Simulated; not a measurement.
## EuSi3Rh: which magnetic order is lowest

A self-consistent run ends on one state, which hangs on the start. Several orders of EuSi3Rh are therefore started and their energies compared.

Method: PBE with U = 6 eV on Eu f; plane-wave spin-polarised DFT, collinear, PAW, self-consistent single point; PAW set soft_1.

In doubt: couplings from runs with rigid moments are approximate, which bears on exchange couplings and what follows from them.

### Step 1. Starting point

Symmetry: I4mm, No. 107, tetragonal system. Conventional cell: a = 4.211 Å, b = 4.211 Å, c = 9.885 Å, α = 90.00°, β = 90.00°, γ = 90.00°. Nearest to Eu lie 12 Si at 3.10 to 3.33 Å and 5 Rh at 3.34 to 3.44 Å. Si has 1 Rh at 2.38 Å and 4 Si at 2.58 Å and 4 Eu at 3.10 Å nearest. Nearest to Si lie 2 Rh at 2.36 Å and 6 Si at 2.58 to 2.98 Å and 4 Eu at 3.17 to 3.33 Å. Nearest to Rh lie 5 Si at 2.36 to 2.38 Å and 5 Eu at 3.34 to 3.44 Å. Farther neighbours are not listed.

### Step 2. Start 1: ferro +

The first start has every moment pointing the same way.

Contents of input.yaml:

```yaml
crystal:
  lattice:
    - [-2.10541279, 2.10541279, 4.94247854]
    - [2.10541279, -2.10541279, 4.94247854]
    - [2.10541279, 2.10541279, -4.94247854]
  atoms:
    - { symbol: Eu, position: [0.00259522, 0.00259522, 0.0], spin: 7.0 }
    - { symbol: Si, position: [0.41406473, 0.41406473, 0.0] }
    - { symbol: Si, position: [0.26334815, 0.76334815, 0.5] }
    - { symbol: Si, position: [0.76334815, 0.26334815, 0.5] }
    - { symbol: Rh, position: [0.65464475, 0.65464475, 0.0] }
magnetization:
  spin_polarized: true
kpoints:
  mp_grid: { grid: [10, 10, 10] }
hamiltonian:
  xc: pbe
  hubbard:
    sites: [{ species: Eu, l: f, u_eff: 6.0 }]
    projectors: ortho-atomic
  pseudopotentials: { kind: paw, paw: { folder: soft_1 } }
scf:
  occupations: { method: fermi_dirac, width: 0.05 }
  lower_state_search: "off"
checkpoint:
  write: ground.run
  compress: false
  write_wavefunctions: false
  write_every: 100000
```

Command:

```sh
dft run input.yaml --threads 4 --pin off --max-ram 8192MiB --backend cpu --events-out ev --progress --plain --runs-dir out
```

Numbers of over 12 decimals in the logs are rounded to 6 here.

What it wrote:

```text
Engine: dft, x86_64-unknown-linux-gnu
Pseudopotentials: kind: paw
Pseudopotential: Eu, paw, valence charge 17, recommended cutoff 420 eV (normal), soft_1/Eu.paw
Pseudopotential: Si, paw, valence charge 4, recommended cutoff 420 eV (normal), soft_1/Si.paw
Pseudopotential: Rh, paw, valence charge 17, recommended cutoff 420 eV (normal), soft_1/Rh.paw
Functional definition: PBE
  parameter kappa = 0.804
  parameter beta = 0.066725
  exchange = pbe_x(kappa = kappa, mu = beta*pi^2/3)
  correlation = pbe_c(beta = beta)
Crystal: 5 atoms, lattice volume = 87.635 Å³
Basis set: ecut = 420 eV, 1669 PW (Γ)
Bands: 32, of which v1, the nominal top of the filled ones, is band 23 counted from 1 (22 counted from 0)
Symmetry: 8 space group operations
Space group: I4mm (ITA 107), of the structure as read, at distance tolerance 4.4e-5 Å
Magnetic group: BNS 107.227 (UNI 887), of the structure as read, at distance tolerance 4.4e-5 Å
k-points: 102 of 1000 (time reversal used)
Non-local potential: Eu, projectors of the file, l = 0: 3, l = 1: 2, l = 2: 2, l = 3: 3
Non-local potential: Si, projectors of the file, l = 0: 2, l = 1: 2, l = 2: 1
Non-local potential: Rh, projectors of the file, l = 0: 3, l = 1: 2, l = 2: 2, l = 3: 1
PAW form: soft (Blöchl's): semilocal exchange-correlation on the pseudo side does not see the compensation charge
PAW one-centre angular grid: Eu, 590 points (default); XC on 64 Gauss nodes
PAW one-centre angular grid: Si, 110 points (default); XC on 64 Gauss nodes
PAW one-centre angular grid: Rh, 590 points (default); XC on 64 Gauss nodes
Initial density: superposition of atomic densities (chi_scale 0.1, normalization cell)
Starting moments: Σ|m| = 7 μB on 1 of 5 sites
Initial wavefunctions: pseudopotential atomic-orbital guess
Functional: x = pbe(κ = 0.804, μ = 0.219515), c = pbe(β = 0.066725)
SCF iter   1: F=—  HF=-17078.954908 eV  |F-HF|=—  |Δ(HF+E_count)|=         —  Δρ=1.96e-1 (↑1.96e-1 ↓1.49e-1)  dr2=7.19e0  dr2_m=2.29e1  M=7.248 μB ∫|m|=7.490 μB  β_m=1.00  ethr=3.10e-3  ⟨swp⟩=7.2  Hψ=30144  notcnv=0
preconditioner: auto → Kerker (q_TF=auto, 2.450 Å⁻¹)  [metal: Δε(μ)=0.015 eV  Ē_g=10.124 eV  σ=0.050 eV  W_gap=0.08  n_scr=22 (ndim 8)  ℏωp=23.8 eV  f_vac=0.000  D(μ)=2.09/eV (n_scr^D=10)]
spin=Collinear: Kerker preconditioning applied to the charge; magnetization (m = ρ↑ − ρ↓) channel mixes plain (no charge-response kernel on spin).
SCF iter   2: F=—  HF=-17072.340527 eV  |F-HF|=—  |Δ(HF+E_count)|=    6.61e0  Δρ=3.22e-2 (↑3.22e-2 ↓1.83e-2)  dr2=8.59e-1  dr2_m=3.38e-1  M=7.020 μB ∫|m|=7.275 μB  β_m=1.00  ethr=3.10e-3  ⟨swp⟩=3.5  Hψ=16749  notcnv=0  defer=464
SCF iter   3: F=—  HF=-17075.158588 eV  |F-HF|=—  |Δ(HF+E_count)|=    2.82e0  Δρ=1.33e-2 (↑1.33e-2 ↓9.15e-3)  dr2=4.17e-1  dr2_m=1.28e-2  M=6.971 μB ∫|m|=7.196 μB  β_m=1.00  ethr=1.87e-3  ⟨swp⟩=2.9  Hψ=11512  notcnv=0  defer=479
SCF iter   4: F=—  HF=-17077.087771 eV  |F-HF|=—  |Δ(HF+E_count)|=    1.93e0  Δρ=1.83e-2 (↑1.83e-2 ↓2.53e-3)  dr2=2.58e-1  dr2_m=6.68e-2  M=6.859 μB ∫|m|=7.075 μB  β_m=0.30  ethr=9.05e-4  ⟨swp⟩=4.3  Hψ=13288  notcnv=0  defer=474
SCF iter   5: F=—  HF=-17078.938754 eV  |F-HF|=—  |Δ(HF+E_count)|=    1.85e0  Δρ=4.36e-3 (↑4.36e-3 ↓3.08e-3)  dr2=7.57e-3  dr2_m=8.86e-3  M=6.918 μB ∫|m|=7.132 μB  β_m=1.00  ethr=5.62e-4  ⟨swp⟩=2.7  Hψ=11957  notcnv=0  defer=425
SCF iter   6: F=—  HF=-17079.639440 eV  |F-HF|=—  |Δ(HF+E_count)|=   7.01e-1  Δρ=1.82e-3 (↑1.82e-3 ↓1.59e-3)  dr2=3.73e-3  dr2_m=8.84e-4  M=6.918 μB ∫|m|=7.131 μB  β_m=0.30  ethr=1.65e-5  ⟨swp⟩=2.5  Hψ=13741  notcnv=0  defer=422
SCF iter   7: F=—  HF=-17080.024633 eV  |F-HF|=—  |Δ(HF+E_count)|=   3.85e-1  Δρ=2.68e-3 (↑2.68e-3 ↓1.11e-3)  dr2=4.01e-3  dr2_m=2.70e-3  M=6.908 μB ∫|m|=7.120 μB  β_m=0.30  ethr=8.11e-6  ⟨swp⟩=2.6  Hψ=14535  notcnv=0  defer=407
Mixer restart at iter 7: flushing history
spin-set hold released at iteration 7 (site moments contracting): the magnetisation degrees of freedom join the quasi-Newton model from the next iteration; the mixer history was flushed
SCF iter   8: F=—  HF=-17080.161675 eV  |F-HF|=—  |Δ(HF+E_count)|=   1.37e-1  Δρ=1.21e-3 (↑1.21e-3 ↓1.18e-3)  dr2=3.55e-4  dr2_m=1.03e-3  M=6.916 μB ∫|m|=7.127 μB  β_m=0.65  ethr=8.11e-6  ⟨swp⟩=2.1  Hψ=9883  notcnv=0  defer=406
SCF iter   9: F=—  HF=-17080.304786 eV  |F-HF|=—  |Δ(HF+E_count)|=   1.43e-1  Δρ=5.88e-3 (↑5.88e-3 ↓6.05e-4)  dr2=2.72e-2  dr2_m=7.58e-3  M=6.894 μB ∫|m|=7.102 μB  β_m=0.46  ethr=7.72e-7  ⟨swp⟩=3.1  Hψ=17063  notcnv=0  defer=406
SCF iter  10: F=—  HF=-17080.296224 eV  |F-HF|=—  |Δ(HF+E_count)|=   8.56e-3  Δρ=7.53e-4 (↑7.53e-4 ↓4.55e-4)  dr2=1.34e-4  dr2_m=2.88e-4  M=6.916 μB ∫|m|=7.125 μB  β_m=0.73  ethr=7.72e-7  ⟨swp⟩=3.7  Hψ=16627  notcnv=0  defer=389
SCF iter  11: F=—  HF=-17080.296355 eV  |F-HF|=—  |Δ(HF+E_count)|=   1.31e-4  Δρ=2.71e-4 (↑2.71e-4 ↓1.61e-4)  dr2=2.83e-5  dr2_m=3.57e-5  M=6.917 μB ∫|m|=7.126 μB  β_m=0.86  ethr=2.91e-7  ⟨swp⟩=2.1  Hψ=9037  notcnv=0  defer=378
SCF iter  12: F=—  HF=-17080.296365 eV  |F-HF|=—  |Δ(HF+E_count)|=   1.08e-5  Δρ=5.65e-5 (↑5.65e-5 ↓5.00e-5)  dr2=1.25e-5  dr2_m=2.37e-7  M=6.918 μB ∫|m|=7.127 μB  β_m=0.66  ethr=6.15e-8  ⟨swp⟩=2.0  Hψ=10255  notcnv=0  defer=378
SCF iter  13: F=—  HF=-17080.296364 eV  |F-HF|=—  |Δ(HF+E_count)|=   1.73e-6  Δρ=1.00e-5 (↑8.86e-6 ↓1.00e-5)  dr2=5.19e-7  dr2_m=3.47e-9  M=6.918 μB ∫|m|=7.127 μB  β_m=0.83  ethr=2.71e-8  ⟨swp⟩=2.3  Hψ=8869  notcnv=0  defer=378
SCF iter  14: F=-17080.296364 eV  HF=-17080.296364 eV  |F-HF|=3.63e-8  |Δ(HF+E_count)|=   5.27e-8  Δρ=3.85e-6 (↑3.85e-6 ↓2.81e-6)  dr2=5.47e-8  dr2_m=6.61e-10  M=6.918 μB ∫|m|=7.128 μB  ethr=2.17e-10  ⟨swp⟩=10.9  Hψ=32517  notcnv=0
SCF 1 converged in 14 iterations: F = -17080.296364 eV  dr2 = 5.47e-8
  greatest PAW one-centre occupation: 1.000 electrons in one spin orbital (limit 2), on the Rh atom at site 4 (counted from 0), in its partial waves of l = 0
SCF converged after 14 iterations
Magnetization: 6.9181 μB (26.4591 up, 19.5409 down)
Absolute magnetization: 7.1277 μB (∫|ρ↑−ρ↓|, with the PAW one-centre terms)
Spin contamination: 0.1025 ħ² per cell (⟨S²⟩ above its minimum at these occupations)
Per-site moments (μB) at R_I (Å): [(6.830957, 1.280170), (-0.014267, 0.980976), (-0.017230, 0.975052), (-0.017230, 0.975052), (-0.022908, 0.975052)]
Free energy (F): -17080.296364 eV
Harris-Foulkes:  -17080.296364 eV  (|F-HF|=3.63e-8)
Internal energy: -17080.282503 eV  (E = F + TS)
E sigma→0 (E₀):  -17080.289433 eV
Entropy (-TS):   -0.013861 eV (-2.772 meV/atom)
Fermi energy:    12.676425 eV
--- Per-component energies (eV) ---
  E_band       = -141.470645
  E_kinetic    = 962.211999
  E_local      = -4637.039817  (includes V_loc(G=0)·N_el)
  E_nonlocal   = 1039.089324
  E_hartree    = 1865.480488
  E_xc         = -523.129267
  E_vxc        = -574.848506  (∫ρ·V_xc dr)
  E_hubbard    = 0.366297  (on-site DFT+U / exact-exchange correction)
  E_vhub       = -19.990921  (the Hubbard potential's part of the band-sum identity)
  E_paw        = -11603.628230  (= ΣΔE_a)
  E_vpaw       = -641.860448  (= ΣTr[D̂ρ^β])
  E_aug_tail   = 0.000298  (compensation charges beyond the density's cutoff)
  E_ewald      = -4183.633595
  E_smearing   = -0.013861  (= −TS)
  E_closure    = 0.000000  (closes the sum)
  Σ components = -17080.296364   (vs F -17080.296364, Δ=0.00e0)
Occupation matrices written to <dir>
```

The job ended after 22 s (4 threads of AMD EPYC 7B13 (Zen 3), shared host; peak memory 0.81 GiB; 78 s of CPU time).

Site moment by atom:

```tsv
atom	site moment (μB)
Eu1	6.83
Si2	-0.01
Si3	-0.02
Si4	-0.02
Rh5	-0.02
```

The run ends ferromagnetic, with moments up to 6.83 μB.

### Step 3. Run 2 (antiferro q=(0,0,1/2) +−)

Wavevectors q are in fractions of the reciprocal vectors of the first cell as typed.

Now an order with opposed moments, at the same cutoff and smearing.

The cell is doubled to 10 atoms to hold this order.

input.yaml, the sections that differ from step 2:

```yaml
crystal:
  lattice:
    - [-2.10541279, 2.10541279, 4.94247854]
    - [2.10541279, -2.10541279, 4.94247854]
    - [4.21082558, 4.21082558, -9.88495708]
  atoms:
    - { symbol: Eu, position: [0.00259522, 0.00259522, 0.0], spin: 7.0 }
    - { symbol: Eu, position: [0.00259522, 0.00259522, 0.5], spin: -7.0 }
    - { symbol: Si, position: [0.41406473, 0.41406473, 0.0] }
    - { symbol: Si, position: [0.41406473, 0.41406473, 0.5] }
    - { symbol: Si, position: [0.26334815, 0.76334815, 0.25] }
    - { symbol: Si, position: [0.26334815, 0.76334815, 0.75] }
    - { symbol: Si, position: [0.76334815, 0.26334815, 0.25] }
    - { symbol: Si, position: [0.76334815, 0.26334815, 0.75] }
    - { symbol: Rh, position: [0.65464475, 0.65464475, 0.0] }
    - { symbol: Rh, position: [0.65464475, 0.65464475, 0.5] }
kpoints:
  mp_grid: { grid: [10, 10, 5] }
# magnetization, hamiltonian, scf, checkpoint: as in step 2
```

What it wrote:

```text
[...]
Crystal: 10 atoms, lattice volume = 175.271 Å³
Basis set: ecut = 420 eV, 3407 PW (Γ)
Bands: 64, of which v1, the nominal top of the filled ones, is band 46 counted from 1 (45 counted from 0)
Symmetry: 4 space group operations
[...]
k-points: 93 of 500 (time reversal used)
[...]
Starting moments: Σ|m| = 14 μB on 2 of 10 sites
Starting magnetic order: antiferromagnet; a translation exchanges its spin sublattices: spin-degenerate at every k-point
[...]
SCF iter   1: F=—  HF=-34158.041604 eV  |F-HF|=—  |Δ(HF+E_count)|=         —  Δρ=1.74e-1 (↑1.74e-1 ↓1.74e-1)  dr2=1.45e1  dr2_m=4.59e1  M=0.000 μB ∫|m|=14.945 μB  β_m=1.00  ethr=3.10e-3  ⟨swp⟩=7.2  Hψ=27400  notcnv=0  defer=100
[...]
SCF iter  16: F=-34160.594681 eV  HF=-34160.594681 eV  |F-HF|=1.91e-8  |Δ(HF+E_count)|=   3.54e-7  Δρ=1.76e-6 (↑1.76e-6 ↓1.76e-6)  dr2=6.60e-9  dr2_m=1.72e-9  M=0.000 μB ∫|m|=14.270 μB  ethr=1.09e-10  ⟨swp⟩=2.0  Hψ=17602  notcnv=0
SCF 1 converged in 16 iterations: F = -34160.594681 eV  dr2 = 6.60e-9
[...]
SCF converged after 16 iterations
Magnetization: 0.0000 μB (46.0000 up, 46.0000 down)
Absolute magnetization: 14.2726 μB (∫|ρ↑−ρ↓|, with the PAW one-centre terms)
[...]
Per-site moments (μB) at R_I (Å): [(6.840668, 1.280170), (-6.840668, 1.280170), (0.00234695, 0.980976), (-0.00234695, 0.980976), (1.6823755163475112e-17, 0.975052), (-1.947454510277969e-16, 0.975052), (-1.3122801492532557e-16, 0.975052), (-6.708168498365874e-17, 0.975052), (-0.011359, 0.975052), (0.011359, 0.975052)]
Free energy (F): -34160.594681 eV
[...]
Internal energy: -34160.565392 eV  (E = F + TS)
E sigma→0 (E₀):  -34160.580037 eV
Entropy (-TS):   -0.029289 eV (-2.929 meV/atom)
Fermi energy:    12.682444 eV
[...]
Occupation matrices written to <dir>
```

Run time: 31 s. Hardware: 4 threads; peak memory 1.8 GiB; 2 min of CPU time.

Site moment by atom:

```tsv
atom	site moment (μB)
Eu1	6.84
Eu2	-6.84
Si3	0.00
Si4	0.00
Si5	0.00
Si6	0.00
Si7	0.00
Si8	0.00
Rh9	-0.01
Rh10	0.01
```

The run ends antiferromagnetic, with moments up to 6.84 μB, 0.195 meV an atom below the first run in free energy.

### Step 4. Run 3 (antiferro q=(0,1/2,0) +−)

The density is converged from the given moments; the state reached depends on that start.

This order needs a doubled cell of 10 atoms.

This run holds the same structure in another cell (b 5.770 → 11.540 Å, c 11.540 → 5.770 Å).

input.yaml, the sections that differ from step 3:

```yaml
crystal:
  lattice:
    - [-2.10541279, 2.10541279, 4.94247854]
    - [4.21082558, -4.21082558, 9.88495708]
    - [2.10541279, 2.10541279, -4.94247854]
  atoms:
    - { symbol: Eu, position: [0.00259522, 0.00129761, 0.0], spin: 7.0 }
    - { symbol: Eu, position: [0.00259522, 0.50129761, 0.0], spin: -7.0 }
    - { symbol: Si, position: [0.41406473, 0.207032365, 0.0] }
    - { symbol: Si, position: [0.41406473, 0.707032365, 0.0] }
    - { symbol: Si, position: [0.26334815, 0.381674075, 0.5] }
    - { symbol: Si, position: [0.26334815, 0.881674075, 0.5] }
    - { symbol: Si, position: [0.76334815, 0.131674075, 0.5] }
    - { symbol: Si, position: [0.76334815, 0.631674075, 0.5] }
    - { symbol: Rh, position: [0.65464475, 0.327322375, 0.0] }
    - { symbol: Rh, position: [0.65464475, 0.827322375, 0.0] }
kpoints:
  mp_grid: { grid: [10, 5, 10] }
# magnetization, hamiltonian, scf, checkpoint: as in step 3
```

What it wrote:

```text
[...]
Crystal: 10 atoms, lattice volume = 175.271 Å³
Basis set: ecut = 420 eV, 3389 PW (Γ)
Bands: 64, of which v1, the nominal top of the filled ones, is band 46 counted from 1 (45 counted from 0)
Symmetry: 2 space group operations
[...]
k-points: 141 of 500 (time reversal used)
[...]
Starting moments: Σ|m| = 14 μB on 2 of 10 sites
[...]
Free energy (F): -34160.593010 eV
[...]
Internal energy: -34160.563424 eV  (E = F + TS)
E sigma→0 (E₀):  -34160.578217 eV
Entropy (-TS):   -0.029585 eV (-2.959 meV/atom)
Fermi energy:    12.680838 eV
[...]
Occupation matrices written to <dir>
[key lines of the parts left out:]
SCF converged after 16 iterations
Magnetization: 0.0000 μB (46.0000 up, 46.0000 down)
```

Elapsed: 54 s, on 4 threads; peak memory 2.5 GiB; 3.5 min of CPU time.

Site moment by atom:

```tsv
atom	site moment (μB)
Eu1	6.84
Eu2	-6.84
Si3	0.00
Si4	0.00
Si5	0.00
Si6	0.00
Si7	0.00
Si8	0.00
Rh9	0.00
Rh10	0.00
```

The run ends antiferromagnetic, with moments up to 6.84 μB.

### Step 5. Run 4 (antiferro q=(1/2,1/2,1/2) +−)

The density is converged from the given moments; the state reached depends on that start.

The cell is doubled to 10 atoms to hold this order.

This run holds the same structure in another cell (a 5.770 → 11.540 Å, b 11.540 → 9.885 Å, c 5.770 → 4.211 Å, α 137.2 → 90.0°, β 137.2 → 68.6°, γ 62.1 → 31.1°).

input.yaml, the sections that differ from step 4:

```yaml
crystal:
  lattice:
    - [-4.21082558, 4.21082558, 9.88495708]
    - [0.0, 0.0, 9.88495708]
    - [0.0, 4.21082558, 0.0]
  atoms:
    - { symbol: Eu, position: [0.0, 0.00259522, 0.0], spin: 7.0 }
    - { symbol: Eu, position: [0.5, 0.00259522, 0.0], spin: -7.0 }
    - { symbol: Si, position: [0.0, 0.41406473, 0.0] }
    - { symbol: Si, position: [0.5, 0.41406473, 0.0] }
    - { symbol: Si, position: [0.5, 0.76334815, 0.5] }
    - { symbol: Si, position: [0.0, 0.76334815, 0.5] }
    - { symbol: Si, position: [0.0, 0.26334815, 0.5] }
    - { symbol: Si, position: [0.5, 0.26334815, 0.5] }
    - { symbol: Rh, position: [0.0, 0.65464475, 0.0] }
    - { symbol: Rh, position: [0.5, 0.65464475, 0.0] }
kpoints:
  mp_grid: { grid: [5, 10, 10] }
# magnetization, hamiltonian, scf, checkpoint: as in step 4
```

What it wrote:

```text
[...]
Free energy (F): -34160.601212 eV
[...]
Internal energy: -34160.573330 eV  (E = F + TS)
E sigma→0 (E₀):  -34160.587271 eV
Entropy (-TS):   -0.027882 eV (-2.788 meV/atom)
Fermi energy:    12.675666 eV
[...]
Occupation matrices written to <dir>
[key lines of the parts left out:]
SCF converged after 16 iterations
Magnetization: 0.0000 μB (46.0000 up, 46.0000 down)
```

Run time: 25 s. Hardware: 4 threads; peak memory 1.4 GiB.

The run ends antiferromagnetic, with moments up to 6.84 μB, 0.848 meV an atom below the first run in free energy.

### Step 6. Ranking

Lowest of the starts tried; no proof of the ground state. Ranking, by row:

```tsv
typed order	final state	order kept	energy over the lowest (meV an atom)	energy (meV a magnetic atom)	largest moment (μB)	net moment (μB a cell)	atoms
antiferro q=(1/2,1/2,1/2) +-	antiferromagnetic	yes	0	0	6.836	0	10
antiferro q=(0,0,1/2) +-	antiferromagnetic	yes	0.653	3.265	6.841	0	10
antiferro q=(0,1/2,0) +-	antiferromagnetic	yes	0.82	4.101	6.837	0	10
ferro +	ferromagnetic	yes	0.848	4.242	6.831	6.918	5
```

### Step 7. Do the couplings give these energies?

Couplings from a run on the lowest state (rigid moments), the nearest shells, then any above a tenth of the largest J:

```tsv
pair	distance (Å)	mean J (meV)	range within the shell (meV)
Eu–Eu	4.21	0.204	0
Eu–Eu	5.77	-0.0562	0
Eu–Eu	5.96	0.0455	0
Eu–Eu	8.29	-0.0864	0
Eu–Eu	8.42	0.0228	0
Eu–Eu	9.42	-0.0162	0
Eu–Eu	9.88	0.147	0
Eu–Eu	10.21	-0.0258	0
Eu–Eu	10.74	0.0222	0
```

With E = −Σ J e·e over ordered pairs, summed pair by pair out to 11.82 Å, the orders cost (meV a magnetic atom):

```tsv
typed order	self-consistent	from the couplings
antiferro q=(1/2,1/2,1/2) +-	0.0	0.0
antiferro q=(0,0,1/2) +-	3.3	3.7
antiferro q=(0,1/2,0) +-	4.1	3.8
ferro +	4.2	4.0
```

### Step 8. Summary of results

| Item | Value |
| --- | --- |
| lowest state found | antiferromagnetic (typed antiferro q=(1/2,1/2,1/2) +−) |
| largest site moment in that state | 6.84 μB |
| net moment a cell in that state | 0 μB |
| next state | antiferromagnetic, 3.27 meV a magnetic atom higher |

In words: Of the runs that finished, the antiferromagnetic state from the start «antiferro q=(1/2,1/2,1/2) +−» lies lowest, with moments up to 6.84 μB, 3.3 meV a magnetic atom below the next, another antiferromagnetic state. The moments on Eu change by no more than 1 % between the orders, so they keep their size. The couplings rank the orders as the self-consistent runs do; the largest miss is 0.474 meV, on an order at 3.27 meV.

What this leaves open: Only free energies at a smearing of 0.05 eV are compared; with states at the Fermi level the differences shift at zero width. Only 4 distinct end states were reached, which is no proof of the ground state: further patterns and wavevectors are not in the ranking. The cell is a computed entry of a database, at its computed volume; whether it is the phase that this substance takes at low temperature was not checked, so the results belong to this structure alone. The program's own search for lower states was off in the run that this rests on. The 4f shell is half filled, so it carries no orbital moment to first order.

[Logs and program files are shortened in this print: banners, set-up blocks, solver, clock and traceback lines can be left out without a mark of their own.]

[Logs are printed without paths, hosts, clocks, repeated set-up lines and the standing remarks that a program may print on its own settings, such as how far it seeks lower states.]

[Hosts, paths, dates, database ids (printed as entryN), source tags and the programs' standing remarks are cut or masked in the printed files.]

[Where a cell is said to come from a database of computed structures, the database is the Materials Project.]
